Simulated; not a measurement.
Two G0W0 runs on BiPO4 (P2_1/m).

It takes space group P2_1/m (No. 11, monoclinic). The conventional cell has a = 4.709 Å, b = 7.073 Å, c = 4.871 Å, α = 90.00°, β = 96.24°, γ = 90.00°. Nearest to Bi lie 6 O at 2.18 to 2.51 Å. P has 4 O at 1.53 to 1.55 Å nearest. O has 1 P at 1.55 Å and 1 Bi at 2.18 Å nearest. O has 1 P at 1.53 Å and 1 Bi at 2.37 Å nearest. Nearest to O lie 1 P at 1.54 Å and 2 Bi at 2.36 to 2.51 Å. Farther neighbours and most contacts between anions are not listed.

```xyz
12
Lattice="4.7090 0.0000 0.0000 0.0000 7.0730 0.0000 -0.5294 0.0000 4.8421" Properties=species:S:1:pos:R:3 pbc="T T T"
Bi    0.7049    5.3048    0.6651
Bi    3.4746    1.7683    4.1771
P     1.2507    1.7683    1.8128
P     2.9288    5.3048    3.0294
O     0.7548    1.7683    3.2789
O     3.4247    5.3048    1.5632
O     1.4001    5.3048    2.9327
O     2.7795    1.7683    1.9094
O     0.7136    2.9732    1.0151
O     3.4660    6.5097    3.8270
O     3.4660    4.0998    3.8270
O     0.7136    0.5633    1.0151
```

Geometry: measured cell, ions relaxed with r2SCAN. The runs that relaxed it are not among those shown. Spin-orbit coupling is left out unless a run names it.

The first (start r2SCAN, 4×4×4 mesh, 542 empty bands, screening to 130 eV, hard PAW files; 1 × NVIDIA GB200 (shared by 2 runs) with 16 threads of Arm Neoverse V2, shared host) gave, on its mesh: starting gap 4.51 eV, G0W0 gap 5.71 eV, RPA ε∞ (mean) 3.54, 2.7 min.

The second gave: starting gap 4.51 eV, G0W0 gap 5.70 eV, RPA ε∞ (mean) 3.54, 7.5 min.

Question: What was changed in the input? Choose among start, files, mesh, bands and cutoff, frequency model or another key.

Changed: mesh from 4×4×4 to 6×4×6. The starting gap stayed, which rules out the functional and points to the GW step. Other changes could give like numbers; this is the one that was made.

Limits: not at the basis limit; no spin-orbit coupling.

[Paths, hosts, dates, memory and timing lines, banners, echoed tables and standing remarks are left out of the program output.]

[Logs are printed without paths, hosts, clocks, repeated set-up lines and the standing remarks that a program may print on its own settings, such as how far it seeks lower states.]

[Runs of the session that timed out or met a known fault of the program may be left out.]

[Cells called generated may have been cut or substituted from an entry of the Crystallography Open Database or the Materials Project.]

[Hosts, paths, dates, database ids (printed as entryN), source tags and the programs' standing remarks are cut or masked in the printed files.]
